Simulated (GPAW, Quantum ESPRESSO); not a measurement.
# Near-edge structure at the S K edge of KTiS2 (R-3m)

What does one-electron theory with a core hole give for the S K edge of KTiS2 (R-3m)?

Method: X-ray absorption from dipole matrix elements to empty bands, plane-wave PAW LDA, in GPAW 26.7.0.

### 1. Starting point

The structure is trigonal, space group R-3m (No. 166). Conventional cell: a = 3.663 Å, b = 3.663 Å, c = 21.891 Å, α = 90.00°, β = 90.00°, γ = 120.00°. Nearest to Ti lie 6 S at 2.52 Å. K has 6 S at 3.10 Å nearest. Nearest to S lie 3 Ti at 2.52 Å and 3 K at 3.10 Å. Farther neighbours and most contacts between anions are not listed.

### 2. Ground state of the crystal

The ground state comes first: it tells whether the system has a gap, which decides how the excited electron is treated.

File scf.py:

```python
import numpy as np
from ase import Atoms
from ase.parallel import parprint, paropen
from gpaw import GPAW, PW, FermiDirac, Mixer, MixerDif, setup_paths
from gpaw.test import gen
setup_paths.insert(0, '.')
gen('S', name='nch1s', xcname='LDA', corehole=(1, 0, 0), write_xml=True)
from gpaw.mpi import world
world.barrier()

atoms = Atoms('TiKS2',
    cell=[[1.83127795, 1.05728882, 7.29687015],
     [-1.83127795, 1.05728882, 7.29687015],
     [0, -2.11457764, 7.29687015]],
    scaled_positions=[[0, 0, 0],
     [0.5, 0.5, 0.5],
     [0.270526, 0.270526, 0.270526],
     [0.729474, 0.729474, 0.729474]],
    pbc=True)
atoms.calc = calc = GPAW(legacy_gpaw=True, mode=PW(500, force_complex_dtype=True), xc='LDA', setups={2: 'nch1s'},
    kpts={'size': (8, 8, 8), 'gamma': True}, occupations=FermiDirac(0.05),
    charge=0, mixer=Mixer(0.1, 5, 50), maxiter=150,
    convergence={'density': 0.0001, 'eigenstates': 1e-6}, txt='scf.txt')
energy = atoms.get_potential_energy() + calc.get_reference_energy()
ef = calc.get_fermi_level()
out = dict(energy=energy, fermi=ef, forces=atoms.get_forces().tolist())
parprint(f'all-electron energy {energy:.4f} eV, Fermi level {ef:.4f} eV')
ev = np.array([[calc.get_eigenvalues(k, s) for k in range(len(calc.get_ibz_k_points()))] for s in range(calc.get_number_of_spins())])
out['homo'], out['lumo'], out['counts'] = ev[ev < ef].max(), ev[ev > ef].min(), sorted(set((ev < ef).sum((0, 2)).tolist()))
out['filled'] = (ev[:, 0] < ef).sum(1).tolist()
import json
with paropen('out.json', 'w') as f:
    json.dump(out, f)
```

Started as:

```sh
OMP_NUM_THREADS=1 mpirun -n 4 gpaw python scf.py
```

Numbers of over 12 decimals in the logs are rounded to 6 here.

The log of the run:

```text
Input parameters:
  convergence: {density: 0.0001,
                eigenstates: 1e-06}
  kpts: {gamma: True,
         size: (8, 8, 8)}
  maxiter: 150
  mixer: {backend: pulay,
          beta: 0.1,
          method: separate,
          nmaxold: 5,
          weight: 50}
  mode: {ecut: 500.0,
         force_complex_dtype: True,
         name: pw}
  occupations: {fixmagmom: False,
                name: fermi-dirac,
                width: 0.05}
  setups: {2: nch1s}

Initialize ...

[... PAW data sets ...]

Reference energy: -61163.786932  # eV

Spin-paired calculation

[... convergence settings ...]
Symmetries present (total): 2
  [... symmetry matrices ...]

512 k-points: 8 x 8 x 8 Monkhorst-Pack grid + [1/16,1/16,1/16]
150 k-points in the irreducible part of the Brillouin zone
       k-points in crystal coordinates                weights
   0:     0.00000000    0.00000000    0.00000000          1/512
   1:     0.00000000    0.00000000    0.12500000          2/512
   2:     0.00000000    0.00000000    0.25000000          2/512
   3:     0.00000000    0.00000000    0.37500000          2/512
   4:     0.00000000    0.00000000    0.50000000          1/512
   5:     0.12500000   -0.12500000    0.00000000          2/512
   6:     0.12500000   -0.12500000    0.12500000          4/512
   7:     0.12500000   -0.12500000    0.25000000          4/512
   8:     0.12500000   -0.12500000    0.37500000          4/512
   9:     0.12500000   -0.12500000    0.50000000          2/512
          ...
 149:     0.50000000    0.50000000    0.50000000          1/512

Wave functions: Plane wave expansion
  Cutoff energy: 500.000 eV
  Number of coefficients (min, max): 2140, 2187
  Pulay-stress correction: 0.000000 eV/Ang^3 (de/decut=0.000000)
  Using FFTW library
  Wavefunction extrapolation:
    Improved wavefunction reuse through dual PAW basis

Occupation numbers: Fermi-Dirac:
  width: 0.0500  # eV

Eigensolver
   Davidson(niter=2)

Densities:
  Coarse grid: 40*40*40 grid
  Fine grid: 80*80*80 grid
  Total Charge: 0.000000

Density mixing:
  Method: separate
  Backend: pulay
  Linear mixing parameter: 0.1
  old densities: 5
  Width of damping distribution: 1.1
  Damping of long wavelength oscillations: 50

[... Hamiltonian set-up ...]
Number of atoms: 4
Number of atomic orbitals: 26
Number of bands in calculation: 24
Number of valence electrons: 33
Bands to converge: occupied

... initialized

Initializing position-dependent things.

Density initialized from atomic densities
Creating initial wave functions:
  24 bands from LCAO basis set

       S

       K

       S

       Ti

Atomic positions and initial magnetic moments

Positions:
   0 Ti     0.000000    0.000000    0.000000    ( 0.0000,  0.0000,  0.0000)
   1 K      0.000000    0.000000   10.945305    ( 0.0000,  0.0000,  0.0000)
   2 S      0.000000    0.000000    5.921979    ( 0.0000,  0.0000,  0.0000)
   3 S     -0.000000   -0.000000   15.968631    ( 0.0000,  0.0000,  0.0000)

Unit cell:
           periodic     x           y           z      points  spacing
  1. axis:    yes    1.831278    1.057289    7.296870    40     0.0785
  2. axis:    yes   -1.831278    1.057289    7.296870    40     0.0785
  3. axis:    yes    0.000000   -2.114578    7.296870    40     0.0785

  Lengths:   7.597088   7.597088   7.597088
  Angles:   27.897038  27.897038  27.897038

Effective grid spacing dv^(1/3) = 0.1098

iter:   1   -24.590664
iter:   2   -24.256219   -0.96  -1.22
iter:   3   -23.910951   -1.55  -1.32
iter:   4   -23.901830   -2.54  -1.53
iter:   5   -23.862748   -2.23  -1.54
iter:   6   -23.859075   -2.91  -1.79
iter:   7   -23.858712c  -3.68  -2.57
iter:   8   -23.858036c  -3.82  -2.66
iter:   9   -23.857816c  -4.77  -3.06
iter:  10   -23.857814c  -5.76  -3.45
iter:  11   -23.857816c  -5.56  -3.52
iter:  12   -23.857807c  -6.25c -3.93
iter:  13   -23.857806c  -7.55c -4.16c

Converged after 13 iterations.

Dipole moment: (-0.000000, -0.000000, -0.000000) |e|*Ang

Energy contributions relative to reference atoms: (reference = -61163.786932)

Kinetic:        +10.683115
Potential:      -11.727055
External:        +0.000000
XC:             -22.190886
Entropy (-ST):   -0.030860
Local:           -0.607550
SIC:             +0.000000
--------------------------
Free energy:    -23.873236
Extrapolated:   -23.857806

Showing only first 2 kpts
 Kpt  Band  Eigenvalues  Occupancy
  0    14      4.75979    2.00000
  0    15      4.75980    2.00000
  0    16      6.11396    1.31714
  0    17      6.11397    1.31710

  1    14      4.17055    2.00000
  1    15      4.38978    2.00000
  1    16      6.16646    0.80600
  1    17      6.44446    0.00518

Fermi level: 6.14681

No gap
No difference between direct/indirect transitions

Forces in eV/Ang:
  0 Ti    0.00000    0.00000    0.00000
  1 K     0.00000   -0.00000   -0.00000
  2 S     0.00000   -0.00000    0.18811
  3 S     0.00000    0.00000   -0.18811
Scalar-relativistic atomic LDA calculation for S (Sulfur, Z=16)
Core hole in 1s state (1s occupation: 2.0)
450 radial gridpoints.
|------------------------------------------------|
|------------------------------------------------|
[... the atom generator's iteration count ...]

Energy contributions:
-------------------------
Kinetic:     +398.923399
XC:           -24.210329
Potential:   -772.509196
-------------------------
Total:       -397.796126

state      eigenvalue         ekin         rmax
-----------------------------------------------
1s^2.0 :   -88.078630   121.519046        0.063
2s^2.0 :    -7.745453    18.438857        0.389
2p^6.0 :    -5.751715    17.606302        0.325
3s^2.0 :    -0.634959     2.788351        1.406
3p^4.0 :    -0.261139     1.948270        1.598
-----------------------------------------------
(units: Bohr and Hartree)

Generating PAW setup
Kinetic energy of the core from tauc = 386.637961
Cutoffs:
rc(s)=1.840
rc(p)=1.850
rc(d)=1.700
rc(vbar)=1.720
rc(comp)=1.430
rc(nct)=1.850

Kinetic energy of the core states: 385.553617
Charge: 0.0
Core electrons: 10.0
Valence electrons: 6.0
Pseudo-core charge: 0.059824
Shape function alpha=4.890
Pseudo-electron charge 6.430847
state    eigenvalue         norm
--------------------------------
3s(2) :    -0.634959     1.191395
*s    :     0.365041
3p(4) :    -0.261139     0.997058
*p    :     0.738861
*d    :     0.000000
--------------------------------

Diagonalizing with gridspacing h=0.050

state   all-electron     PAW
-------------------------------
3s:      -0.634959    -0.635587
3p:      -0.261139    -0.261554
*d:                    0.043150
*f:                    0.074695
-------------------------------
all-electron energy -61187.6447 eV, Fermi level 6.1468 eV
```

It took 84 s on 4 MPI ranks of Arm Neoverse V2, shared host; peak memory 0.32 GiB.

The mesh shows no gap, so the system is treated as a metal and the core electron is put at the Fermi level (neutral cell).

### 3. Supercell without a hole, the energy reference

The photon energy needs a difference of total energies, so the cell and mesh of the coming hole run are first run without a hole.

Edit scf.py of step 2 so:

```diff
@@ -10,13 +10,21 @@
 
-atoms = Atoms('TiKS2',
-    cell=[[1.83127795, 1.05728882, 7.29687015],
-     [-1.83127795, 1.05728882, 7.29687015],
-     [0, -2.11457764, 7.29687015]],
+atoms = Atoms('Ti3K3S6',
+    cell=[[0, 6.34373291, 0],
+     [5.49383385, 3.17186645, 0],
+     [-1.83127795, -1.05728882, -7.29687015]],
     scaled_positions=[[0, 0, 0],
-     [0.5, 0.5, 0.5],
-     [0.270526, 0.270526, 0.270526],
-     [0.729474, 0.729474, 0.729474]],
+     [0.33333333, 0.33333333, 0],
+     [0.66666667, 0.66666667, 0],
+     [0, 0.5, 0.5],
+     [0.33333333, 0.83333333, 0.5],
+     [0.66666667, 0.16666667, 0.5],
+     [0, 0.729474, 0.188422],
+     [0.33333333, 0.06280733, 0.188422],
+     [0.66666667, 0.39614067, 0.188422],
+     [0, 0.270526, 0.811578],
+     [0.33333333, 0.60385933, 0.811578],
+     [0.66666667, 0.93719267, 0.811578]],
     pbc=True)
-atoms.calc = calc = GPAW(legacy_gpaw=True, mode=PW(500, force_complex_dtype=True), xc='LDA', setups={2: 'nch1s'},
-    kpts={'size': (8, 8, 8), 'gamma': True}, occupations=FermiDirac(0.05),
+atoms.calc = calc = GPAW(legacy_gpaw=True, mode=PW(500, force_complex_dtype=True), xc='LDA', setups={6: 'nch1s'},
+    kpts={'size': (3, 3, 3), 'gamma': True}, occupations=FermiDirac(0.1),
     charge=0, mixer=Mixer(0.1, 5, 50), maxiter=150,
```

The log of the run:

```text
Input parameters:
  convergence: {density: 0.0001,
                eigenstates: 1e-06}
  kpts: {gamma: True,
         size: (3, 3, 3)}
  maxiter: 150
  mixer: {backend: pulay,
          beta: 0.1,
          method: separate,
          nmaxold: 5,
          weight: 50}
  mode: {ecut: 500.0,
         force_complex_dtype: True,
         name: pw}
  occupations: {fixmagmom: False,
                name: fermi-dirac,
[...]
3s(2) :    -0.634959     1.191395
*s    :     0.365041
3p(4) :    -0.261139     0.997058
*p    :     0.738861
*d    :     0.000000
--------------------------------

Diagonalizing with gridspacing h=0.050

state   all-electron     PAW
-------------------------------
3s:      -0.634959    -0.635587
3p:      -0.261139    -0.261554
*d:                    0.043150
*f:                    0.074695
-------------------------------
all-electron energy -183563.0036 eV, Fermi level 6.1555 eV
[key lines of the parts left out:]
Converged after 15 iterations.
Dipole moment: (0.000000, 0.000000, 0.000000) |e|*Ang
Free energy:    -71.768801
Fermi level: 6.15547
```

Elapsed: 42 s, on 4 MPI ranks; peak memory 0.33 GiB; 2.8 min of CPU time.

Reference energy: -183563.004 eV with the cores included.

(Part 1 of 2 ends here.)

[Banner, clock and machine lines of the logs are left out without a mark of their own.]

[Logs are printed without paths, hosts, clocks, repeated set-up lines and the standing remarks that a program may print on its own settings, such as how far it seeks lower states.]

[Hosts, paths, dates, database ids (printed as entryN), source tags and the programs' standing remarks are cut or masked in the printed files.]

[Lists of maxima count a maximum above −3 eV only where it reaches 4 % of the highest in the window and stands out from its surroundings by 2 % of it (1.5 % where it reaches 55 %); shoulders and weaker maxima are passed over, and of the rest the first, up to two pre-edge ones and the few strongest are named.]

[This study's Quantum ESPRESSO runs used version 7.5.]
